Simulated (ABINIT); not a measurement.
# Beyond one shot: CaF2 (Fluorite), part 3 of 4

Wanted: G0W0 and self-consistent gaps of CaF2 (Fluorite), with the cost of the cycles.

ABINIT 10.8.3; PBE and many-body steps on it, plane waves. Known limits of the many-body steps: not at the basis limit; coarse k mesh.

So far. Step 11 (Self-consistent COHSEX, cycle 3): Against the cycle before, the gap moves by +0.137 eV.

## Step 14: Self-consistent COHSEX, cycle 4

This step: self-consistent COHSEX on PBE, plane waves, norm-conserving pseudopotentials.

run.abi

```
acell 3*1.0 Angstrom
rprim 
  0.000000000000 2.731000000000 2.731000000000
  2.731000000000 0.000000000000 2.731000000000
  2.731000000000 2.731000000000 -0.000000000000
ntypat 2
znucl 20 9
natom 3
typat 1 2 2
xred 
  0.000000000000 0.000000000000 0.000000000000
  0.250000000000 0.250000000000 0.250000000000
  0.750000000000 0.750000000000 0.750000000000
pp_dirpath "pseudos"
pseudos "Ca.upf, F.upf"
ecut 36
ngkpt 4 4 4
nshiftk 1
shiftk 0 0 0
kptopt 1
chksymbreak 0
istwfk *1
occopt 1
irdwfk 1
optdriver 4
nband 78
gwcalctyp 27
ecutsigx 36
symsigma 0
nkptgw 8
kptgw 
  0.0000000000 0.0000000000 0.0000000000
  0.2500000000 0.0000000000 0.0000000000
  0.5000000000 0.0000000000 0.0000000000
  0.2500000000 0.2500000000 0.0000000000
  0.5000000000 0.2500000000 0.0000000000
  -0.2500000000 0.2500000000 0.0000000000
  0.5000000000 0.5000000000 0.0000000000
  -0.2500000000 0.5000000000 0.2500000000
bdgw 
  7 18
  7 18
  7 18
  7 18
  7 18
  7 18
  7 18
  7 18
ecuteps 5
irdscr 1
irdqps 1
rhoqpmix 0.3
indata_prefix "in"
outdata_prefix "out"
tmpdata_prefix "tmp"
```

Started as:

```bash
> OMP_NUM_THREADS=1 mpirun -n 4 abinit run.abi > log
```

The program printed:

```text
.Version 10.8.3 of ABINIT. v10.8.2 released Aug 2026.

 Symmetries : space group Fm -3 m (#225); Bravais cF (face-center cubic)
[... echo of the input left out ...]
== DATASET  1 ==================================================================
-   mpi_nproc: 4, omp_nthreads: 1 (-1 if OMP is not activated)

--- !DatasetInfo
iteration_state: {dtset: 1, }
dimensions: {natom: 3, nkpt: 8, mband: 78, nsppol: 1, nspinor: 1, nspden: 1, mpw: 2874, }
cutoff_energies: {ecut:  36.0, pawecutdg:  -1.0, }
[...]
.  kptgw no:  3; Maximum DeltaE = (  -0.013  -0.000) for band index:  5
[...]
.  kptgw no:  7; Maximum DeltaE = (  -0.010   0.000) for band index:  6
.  kptgw no:  8; Maximum DeltaE = (   0.017   0.000) for band index:  6

== END DATASET(S) ==============================================================
================================================================================

 -outvars: echo values of variables after computation  --------
           etotal      0.0000000000E+00
            nband          78
             nkpt           8
          spgroup         225
 [... the other variables as echoed above ...]

 Calculation completed.
```

Run time: 34 s. Hardware: 4 MPI ranks of Arm Neoverse V1, shared host; peak memory 0.92 GiB.

This step gave:

- quasiparticle gap on the mesh: 12.75 eV
- gap of the density functional on the mesh: 7.332 eV
- k of the valence top: 0.5, 0.5, 0
- k of the conduction bottom: 0, 0, 0
- least direct quasiparticle gap on the computed points: 13.08 eV

Against the cycle before, the gap moves by −0.045 eV.

## Step 15: Screening, 4×4×4 mesh, 78 bands, screening to 136.1 eV

This step: RPA screening on PBE, plane waves, norm-conserving pseudopotentials.

run.abi

```
acell 3*1.0 Angstrom
rprim 
  0.000000000000 2.731000000000 2.731000000000
  2.731000000000 0.000000000000 2.731000000000
  2.731000000000 2.731000000000 -0.000000000000
ntypat 2
znucl 20 9
natom 3
typat 1 2 2
xred 
  0.000000000000 0.000000000000 0.000000000000
  0.250000000000 0.250000000000 0.250000000000
  0.750000000000 0.750000000000 0.750000000000
pp_dirpath "pseudos"
pseudos "Ca.upf, F.upf"
ecut 36
ngkpt 4 4 4
nshiftk 1
shiftk 0 0 0
kptopt 1
chksymbreak 0
istwfk *1
occopt 1
irdwfk 1
optdriver 3
nband 78
ecuteps 5
inclvkb 2
awtr 1
symchi 1
gwcalctyp 27
nfreqre 1
nfreqim 0
mbpt_sciss 6.393 eV
nqptdm 1
qptdm 
  0 0 0
indata_prefix "in"
outdata_prefix "out"
tmpdata_prefix "tmp"
```

The program printed:

```text
.Version 10.8.3 of ABINIT. v10.8.2 released Aug 2026.

 Symmetries : space group Fm -3 m (#225); Bravais cF (face-center cubic)
[... echo of the input left out ...]
== DATASET  1 ==================================================================
-   mpi_nproc: 4, omp_nthreads: 1 (-1 if OMP is not activated)

--- !DatasetInfo
iteration_state: {dtset: 1, }
dimensions: {natom: 3, nkpt: 8, mband: 78, nsppol: 1, nspinor: 1, nspden: 1, mpw: 2874, }
cutoff_energies: {ecut:  36.0, pawecutdg:  -1.0, }
[...]
[... chi0 elements left out ...]
 For q-point:  0.000010 0.000020 0.000030
  dielectric constant =   1.8400
  dielectric constant without local fields =   1.9536

  Average fulfillment of the sum rule on Im[epsilon] for q-point    1 :     63.67  [%]
[... wings left out ...]
== END DATASET(S) ==============================================================
================================================================================

 -outvars: echo values of variables after computation  --------
           etotal      0.0000000000E+00
            nband          78
             nkpt           8
          spgroup         225
 [... the other variables as echoed above ...]

 Calculation completed.
```

It took 4.5 s on 4 MPI ranks; peak memory 0.5 GiB; 18 s of CPU time.

This step gave:

| Quantity | Value |
| --- | --- |
| ε∞ with local fields, on this mesh, along the program's q direction | 1.84 |
| the same without local fields | 1.954 |
| plasma frequency | 28.50 eV |
| plane waves in the screening matrix | 137 |

This screening uses the functional's bands under a rigid shift, the mean opening of the cycle before.

## Step 16: Screening, 4×4×4 mesh, 78 bands, screening to 136.1 eV

This step: RPA screening on PBE from quasiparticle energies and orbitals, plane waves, norm-conserving pseudopotentials.

run.abi: that of step 15 with these lines changed.

```diff
@@ -33,6 +33,12 @@
 nfreqim 0
-mbpt_sciss 6.393 eV
-nqptdm 1
+irdqps 1
+nqptdm 7
 qptdm 
-  0 0 0
+  0.2500000000 0.0000000000 0.0000000000
+  0.5000000000 0.0000000000 0.0000000000
+  0.2500000000 0.2500000000 0.0000000000
+  0.5000000000 0.2500000000 0.0000000000
+  -0.2500000000 0.2500000000 0.0000000000
+  0.5000000000 0.5000000000 0.0000000000
+  -0.2500000000 0.5000000000 0.2500000000
 indata_prefix "in"
```

mrgscr.stdin

```
2
merged
q0_SCR
out_SCR
1
```

Started as:

```bash
> OMP_NUM_THREADS=1 mpirun -n 4 abinit run.abi > log; mrgscr < mrgscr.stdin
```

The program printed:

```text
.Version 10.8.3 of ABINIT. v10.8.2 released Aug 2026.

 Symmetries : space group Fm -3 m (#225); Bravais cF (face-center cubic)
[... echo of the input left out ...]
== DATASET  1 ==================================================================
-   mpi_nproc: 4, omp_nthreads: 1 (-1 if OMP is not activated)

--- !DatasetInfo
iteration_state: {dtset: 1, }
dimensions: {natom: 3, nkpt: 8, mband: 78, nsppol: 1, nspinor: 1, nspden: 1, mpw: 2874, }
cutoff_energies: {ecut:  36.0, pawecutdg:  -1.0, }
[...]
q-point number  1        q = ( 0.250000, 0.000000, 0.000000) [r.l.u.]
--------------------------------------------------------------------------------
[... chi0 elements left out ...]
  Average fulfillment of the sum rule on Im[epsilon] for q-point    2 :     75.86  [%]

--------------------------------------------------------------------------------
  q-point number  2        q = ( 0.500000, 0.000000, 0.000000) [r.l.u.]
--------------------------------------------------------------------------------
[... chi0 elements left out ...]
  Average fulfillment of the sum rule on Im[epsilon] for q-point    3 :     68.69  [%]

 [... 5 further q-points ...]
```

Wall time 13 s (4 MPI ranks); peak memory 0.6 GiB; 50 s of CPU time.

This step gave:

```
plasma frequency                    : 28.50 eV
plane waves in the screening matrix : 137
```

This screening reads the quasiparticle levels of the cycle before.

## Step 17: Self-consistent COHSEX, cycle 5

This step: self-consistent COHSEX on PBE, plane waves, norm-conserving pseudopotentials.

run.abi: that of step 16 with these lines changed.

```diff
@@ -24,14 +24,10 @@
 irdwfk 1
-optdriver 3
+optdriver 4
 nband 78
-ecuteps 5
-inclvkb 2
-awtr 1
-symchi 1
 gwcalctyp 27
-nfreqre 1
-nfreqim 0
-irdqps 1
-nqptdm 7
-qptdm 
+ecutsigx 36
+symsigma 0
+nkptgw 8
+kptgw 
+  0.0000000000 0.0000000000 0.0000000000
   0.2500000000 0.0000000000 0.0000000000
@@ -43,2 +39,15 @@
   -0.2500000000 0.5000000000 0.2500000000
+bdgw 
+  7 18
+  7 18
+  7 18
+  7 18
+  7 18
+  7 18
+  7 18
+  7 18
+ecuteps 5
+irdscr 1
+irdqps 1
+rhoqpmix 0.3
 indata_prefix "in"
```

Started as:

```bash
> OMP_NUM_THREADS=1 mpirun -n 4 abinit run.abi > log
```

The program printed:

```text
.Version 10.8.3 of ABINIT. v10.8.2 released Aug 2026.

 Symmetries : space group Fm -3 m (#225); Bravais cF (face-center cubic)
[... echo of the input left out ...]
== DATASET  1 ==================================================================
-   mpi_nproc: 4, omp_nthreads: 1 (-1 if OMP is not activated)

--- !DatasetInfo
iteration_state: {dtset: 1, }
dimensions: {natom: 3, nkpt: 8, mband: 78, nsppol: 1, nspinor: 1, nspden: 1, mpw: 2874, }
cutoff_energies: {ecut:  36.0, pawecutdg:  -1.0, }
[...]
.  kptgw no:  3; Maximum DeltaE = (  -0.028   0.000) for band index:  6
[...]
.  kptgw no:  7; Maximum DeltaE = (  -0.026   0.000) for band index:  6
.  kptgw no:  8; Maximum DeltaE = (  -0.006   0.000) for band index:  6

== END DATASET(S) ==============================================================
================================================================================

 -outvars: echo values of variables after computation  --------
           etotal      0.0000000000E+00
            nband          78
             nkpt           8
          spgroup         225
 [... the other variables as echoed above ...]

 Calculation completed.
```

The job ended after 34 s (4 MPI ranks; peak memory 0.92 GiB).

This step gave:

```yaml
quasiparticle_gap_on_the_mesh: 12.68 eV
gap_of_the_density_functional_on_the_mesh: 7.332 eV
k_of_the_valence_top: 0.5, 0.5, 0
k_of_the_conduction_bottom: 0, 0, 0
least_direct_quasiparticle_gap_on_the_computed_points: 13.02 eV
```

Against the cycle before, the gap moves by −0.069 eV.

## Step 18: Screening, 4×4×4 mesh, 78 bands, screening to 136.1 eV

This step: RPA screening on PBE, plane waves, norm-conserving pseudopotentials.

run.abi

```
acell 3*1.0 Angstrom
rprim 
  0.000000000000 2.731000000000 2.731000000000
  2.731000000000 0.000000000000 2.731000000000
  2.731000000000 2.731000000000 -0.000000000000
ntypat 2
znucl 20 9
natom 3
typat 1 2 2
xred 
  0.000000000000 0.000000000000 0.000000000000
  0.250000000000 0.250000000000 0.250000000000
  0.750000000000 0.750000000000 0.750000000000
pp_dirpath "pseudos"
pseudos "Ca.upf, F.upf"
ecut 36
ngkpt 4 4 4
nshiftk 1
shiftk 0 0 0
kptopt 1
chksymbreak 0
istwfk *1
occopt 1
irdwfk 1
optdriver 3
nband 78
ecuteps 5
inclvkb 2
awtr 1
symchi 1
gwcalctyp 27
nfreqre 1
nfreqim 0
mbpt_sciss 6.325 eV
nqptdm 1
qptdm 
  0 0 0
indata_prefix "in"
outdata_prefix "out"
tmpdata_prefix "tmp"
```

The program printed:

```text
.Version 10.8.3 of ABINIT. v10.8.2 released Aug 2026.

 Symmetries : space group Fm -3 m (#225); Bravais cF (face-center cubic)
[... echo of the input left out ...]
== DATASET  1 ==================================================================
-   mpi_nproc: 4, omp_nthreads: 1 (-1 if OMP is not activated)

--- !DatasetInfo
iteration_state: {dtset: 1, }
dimensions: {natom: 3, nkpt: 8, mband: 78, nsppol: 1, nspinor: 1, nspden: 1, mpw: 2874, }
cutoff_energies: {ecut:  36.0, pawecutdg:  -1.0, }
[...]
[... chi0 elements left out ...]
 For q-point:  0.000010 0.000020 0.000030
  dielectric constant =   1.8424
  dielectric constant without local fields =   1.9565

  Average fulfillment of the sum rule on Im[epsilon] for q-point    1 :     63.58  [%]
[... wings left out ...]
== END DATASET(S) ==============================================================
================================================================================

 -outvars: echo values of variables after computation  --------
           etotal      0.0000000000E+00
            nband          78
             nkpt           8
          spgroup         225
 [... the other variables as echoed above ...]

 Calculation completed.
```

It took 4.6 s on 4 MPI ranks; peak memory 0.5 GiB; 18 s of CPU time.

Numbers from this step:

* ε∞ with local fields, on this mesh, along the program's q direction: 1.842
* the same without local fields: 1.956
* plasma frequency: 28.50 eV
* plane waves in the screening matrix: 137

This screening uses the functional's bands under a rigid shift, the mean opening of the cycle before.

## Step 19: Screening, 4×4×4 mesh, 78 bands, screening to 136.1 eV

This step: RPA screening on PBE from quasiparticle energies and orbitals, plane waves, norm-conserving pseudopotentials.

run.abi: that of step 18 with these lines changed.

```diff
@@ -33,6 +33,12 @@
 nfreqim 0
-mbpt_sciss 6.325 eV
-nqptdm 1
+irdqps 1
+nqptdm 7
 qptdm 
-  0 0 0
+  0.2500000000 0.0000000000 0.0000000000
+  0.5000000000 0.0000000000 0.0000000000
+  0.2500000000 0.2500000000 0.0000000000
+  0.5000000000 0.2500000000 0.0000000000
+  -0.2500000000 0.2500000000 0.0000000000
+  0.5000000000 0.5000000000 0.0000000000
+  -0.2500000000 0.5000000000 0.2500000000
 indata_prefix "in"
```

mrgscr.stdin is that of step 16.

Started as:

```bash
> OMP_NUM_THREADS=1 mpirun -n 4 abinit run.abi > log; mrgscr < mrgscr.stdin
```

The program printed:

```text
.Version 10.8.3 of ABINIT. v10.8.2 released Aug 2026.

 Symmetries : space group Fm -3 m (#225); Bravais cF (face-center cubic)
[... echo of the input left out ...]
== DATASET  1 ==================================================================
-   mpi_nproc: 4, omp_nthreads: 1 (-1 if OMP is not activated)

--- !DatasetInfo
iteration_state: {dtset: 1, }
dimensions: {natom: 3, nkpt: 8, mband: 78, nsppol: 1, nspinor: 1, nspden: 1, mpw: 2874, }
cutoff_energies: {ecut:  36.0, pawecutdg:  -1.0, }
[...]
q-point number  1        q = ( 0.250000, 0.000000, 0.000000) [r.l.u.]
--------------------------------------------------------------------------------
[... chi0 elements left out ...]
  Average fulfillment of the sum rule on Im[epsilon] for q-point    2 :     75.83  [%]

--------------------------------------------------------------------------------
  q-point number  2        q = ( 0.500000, 0.000000, 0.000000) [r.l.u.]
--------------------------------------------------------------------------------
[... chi0 elements left out ...]
  Average fulfillment of the sum rule on Im[epsilon] for q-point    3 :     68.66  [%]

 [... 5 further q-points ...]
```

Wall time 13 s (4 MPI ranks); peak memory 0.6 GiB; 50 s of CPU time.

Numbers from this step:

```
plasma frequency                    : 28.50 eV
plane waves in the screening matrix : 137
```

This screening reads the quasiparticle levels of the cycle before.

## Step 20: Self-consistent COHSEX, cycle 6

This step: self-consistent COHSEX on PBE, plane waves, norm-conserving pseudopotentials.

run.abi: that of step 19 with these lines changed.

```diff
@@ -24,14 +24,10 @@
 irdwfk 1
-optdriver 3
+optdriver 4
 nband 78
-ecuteps 5
-inclvkb 2
-awtr 1
-symchi 1
 gwcalctyp 27
-nfreqre 1
-nfreqim 0
-irdqps 1
-nqptdm 7
-qptdm 
+ecutsigx 36
+symsigma 0
+nkptgw 8
+kptgw 
+  0.0000000000 0.0000000000 0.0000000000
   0.2500000000 0.0000000000 0.0000000000
@@ -43,2 +39,15 @@
   -0.2500000000 0.5000000000 0.2500000000
+bdgw 
+  7 18
+  7 18
+  7 18
+  7 18
+  7 18
+  7 18
+  7 18
+  7 18
+ecuteps 5
+irdscr 1
+irdqps 1
+rhoqpmix 0.3
 indata_prefix "in"
```

Started as:

```bash
> OMP_NUM_THREADS=1 mpirun -n 4 abinit run.abi > log
```

The program printed:

```text
.Version 10.8.3 of ABINIT. v10.8.2 released Aug 2026.

 Symmetries : space group Fm -3 m (#225); Bravais cF (face-center cubic)
[... echo of the input left out ...]
== DATASET  1 ==================================================================
-   mpi_nproc: 4, omp_nthreads: 1 (-1 if OMP is not activated)

--- !DatasetInfo
iteration_state: {dtset: 1, }
dimensions: {natom: 3, nkpt: 8, mband: 78, nsppol: 1, nspinor: 1, nspden: 1, mpw: 2874, }
cutoff_energies: {ecut:  36.0, pawecutdg:  -1.0, }
[...]
.  kptgw no:  3; Maximum DeltaE = (  -0.023   0.000) for band index:  6
[...]
.  kptgw no:  7; Maximum DeltaE = (  -0.022   0.000) for band index:  6
.  kptgw no:  8; Maximum DeltaE = (  -0.010  -0.000) for band index:  6

== END DATASET(S) ==============================================================
================================================================================

 -outvars: echo values of variables after computation  --------
           etotal      0.0000000000E+00
            nband          78
             nkpt           8
          spgroup         225
 [... the other variables as echoed above ...]

 Calculation completed.
```

Run time: 34 s. Hardware: 4 MPI ranks; peak memory 0.92 GiB; 2.2 min of CPU time.

Numbers from this step:

```
quasiparticle gap on the mesh                         : 12.63 eV
gap of the density functional on the mesh             : 7.332 eV
k of the valence top                                  : 0.5, 0.5, 0
k of the conduction bottom                            : 0, 0, 0
least direct quasiparticle gap on the computed points : 12.96 eV
```

Against the cycle before, the gap moves by −0.053 eV.

## Step 21: Screening, 4×4×4 mesh, 78 bands, screening to 136.1 eV

This step: RPA screening on PBE, plane waves, norm-conserving pseudopotentials.

run.abi

```
acell 3*1.0 Angstrom
rprim 
  0.000000000000 2.731000000000 2.731000000000
  2.731000000000 0.000000000000 2.731000000000
  2.731000000000 2.731000000000 -0.000000000000
ntypat 2
znucl 20 9
natom 3
typat 1 2 2
xred 
  0.000000000000 0.000000000000 0.000000000000
  0.250000000000 0.250000000000 0.250000000000
  0.750000000000 0.750000000000 0.750000000000
pp_dirpath "pseudos"
pseudos "Ca.upf, F.upf"
ecut 36
ngkpt 4 4 4
nshiftk 1
shiftk 0 0 0
kptopt 1
chksymbreak 0
istwfk *1
occopt 1
irdwfk 1
optdriver 3
nband 78
ecuteps 5
inclvkb 2
awtr 1
symchi 1
gwcalctyp 27
nfreqre 1
nfreqim 0
mbpt_sciss 6.273 eV
nqptdm 1
qptdm 
  0 0 0
indata_prefix "in"
outdata_prefix "out"
tmpdata_prefix "tmp"
```

The program printed:

```text
.Version 10.8.3 of ABINIT. v10.8.2 released Aug 2026.

 Symmetries : space group Fm -3 m (#225); Bravais cF (face-center cubic)
[... echo of the input left out ...]
== DATASET  1 ==================================================================
-   mpi_nproc: 4, omp_nthreads: 1 (-1 if OMP is not activated)

--- !DatasetInfo
iteration_state: {dtset: 1, }
dimensions: {natom: 3, nkpt: 8, mband: 78, nsppol: 1, nspinor: 1, nspden: 1, mpw: 2874, }
cutoff_energies: {ecut:  36.0, pawecutdg:  -1.0, }
[...]
[... chi0 elements left out ...]
 For q-point:  0.000010 0.000020 0.000030
  dielectric constant =   1.8443
  dielectric constant without local fields =   1.9587

  Average fulfillment of the sum rule on Im[epsilon] for q-point    1 :     63.51  [%]
[... wings left out ...]
== END DATASET(S) ==============================================================
================================================================================

 -outvars: echo values of variables after computation  --------
           etotal      0.0000000000E+00
            nband          78
             nkpt           8
          spgroup         225
 [... the other variables as echoed above ...]

 Calculation completed.
```

Run time: 4.6 s. Hardware: 4 MPI ranks; peak memory 0.49 GiB; 18 s of CPU time.

Numbers from this step:

```yaml
eps_infinity_with_local_fields_on_this_mesh_along_the_program_s_q_direction: 1.844
the_same_without_local_fields: 1.959
plasma_frequency: 28.50 eV
plane_waves_in_the_screening_matrix: 137
```

This screening uses the functional's bands under a rigid shift, the mean opening of the cycle before.

(Part 3 of 4 ends here.)

[Paths, hosts, dates, memory and timing lines, banners, echoed tables and standing remarks are left out of the program output.]

[Logs are printed without paths, hosts, clocks, repeated set-up lines and the standing remarks that a program may print on its own settings, such as how far it seeks lower states.]

[Runs of the session that timed out or met a known fault of the program may be left out.]

[Hosts, paths, dates, database ids (printed as entryN), source tags and the programs' standing remarks are cut or masked in the printed files.]

[G0W0 gaps are taken among the corrected bands and points alone; a level outside them can change the order at an edge.]

[Where the unnamed code stands beside ABINIT at settings called matched, ABINIT's density can come from a denser mesh and the files from another edition; pairs whose starting gaps differed by over 0.03 eV were left out, so agreement reads better than it is.]
